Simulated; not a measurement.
## CsPbF3, mode at q = (-0.5, -0.5, -0.5) of 68.3i cm⁻¹, pattern of space group no. 74: energy from the parent against largest atomic shift, fitted and tested on a withheld row

System: CsPbF3, mode at q = (-0.5, -0.5, -0.5) of 68.3i cm⁻¹, pattern of space group no. 74, 2 Cs, 2 Pb and 6 F in the cell. Cell as run: a = 6.808, b = 6.808, c = 6.808 Å, angles 90.0, 60.0, 60.0°, 10 atoms. From the study “CsPbF3 (Pm-3m): a soft mode frozen in”.

Method: DFT PBEsol, scalar-relativistic, plane waves, PAW; PAW set soft_1. Settings shared by all rows: cutoff 420 eV, 6×6×6 k-mesh. Of the 4 patterns followed to their end from this parent, this one reaches the lowest energy. Another end point lies within 1 meV/atom; how such a difference moves with mesh and cutoff was not tested. Each path keeps the symmetry of its pattern, so a lower phase may lie along a pattern not tried. Spin-orbit coupling is left out, which can matter for the heavy elements here.

The table, with one value held back:

```
largest atomic shift (Å)  energy from the parent (meV/atom)
                       0                              0.000
                    0.04                             -0.104
                    0.08                             -0.409
                    0.14                             -1.212
                    0.22                             -2.772
                    0.32                                  ?
                    0.45                             -6.652
                     0.6                             -2.850
```

Choose a law, fit it, and give the withheld energy from the parent (largest atomic shift = 0.32 Å).

**Law.** Measured from the parent, where it is zero, the energy is expanded in even powers of the amplitude, as for a mode whose two signs are alike. In symbols, E = c2 u² + c4 u⁴ + c6 u⁶, with energy from the parent in meV/atom.

**Fit.** Least squares on 6 rows gives c2 = -64.9484, c4 = 158.632 and c6 = -0.58475.

```
largest atomic shift (Å)  computed      fit  computed − fit
                    0.04    -0.104  -0.1035         -0.0005
                    0.08    -0.409  -0.4092          0.0002
                    0.14    -1.212  -1.2121          0.0001
                    0.22    -2.772  -2.7720          0.0000
                    0.45    -6.652  -6.6520          0.0000
                     0.6    -2.850  -2.8500          0.0000
```

The quadratic term is negative, so the parent is unstable along this mode; the fit's minimum lies at u = 0.453 Å, 6.65 meV/atom down.

**Prediction.** At largest atomic shift = 0.32 Å the law predicts -4.9880 meV/atom. The computed value is -4.986 meV/atom, 0.0020 above the prediction (under 0.1 % of it). The row lies between fitted rows, so this is an interpolation. The miss is 9.2 times the rms residual of the fit, 0.0002.

Measured cost of this study's runs, whether or not they are used above (PBEsol, CsPbF3, cutoff 420 eV), all on 4 threads of Arm Neoverse V2, shared host:

| run | atoms | k-mesh | q-mesh | runs | wall time |
| --- | --- | --- | --- | --- | --- |
| SCF | 5 | 4×4×4 | – | 1 | 0.75 s |
| cell relaxation | 5 | 6×6×6 | – | 2 | 2.6 to 6 s each |
| DFPT phonons and Raman tensors | 5 | 6×6×6 | – | 1 | 3 min |
| DFPT phonons | 5 | 6×6×6 | 2×2×2 | 3 | 2 to 2.7 min each |
| SCF | 5 | 6×6×6 | – | 2 | 1.1 to 1.3 s each |
| SCF | 10 | 6×6×6 | – | 24 | 3.5 to 14 s each |
| cell relaxation | 10 | 6×6×6 | – | 4 | 13 to 49 s each |
| DFPT phonons | 10 | 6×6×6 | – | 2 | 8.4 to 9.7 min each |

[Logs are printed without paths, hosts, clocks, repeated set-up lines and the standing remarks that a program may print on its own settings, such as how far it seeks lower states.]

[Hosts, paths, dates, database ids (printed as entryN), source tags and the programs' standing remarks are cut or masked in the printed files.]
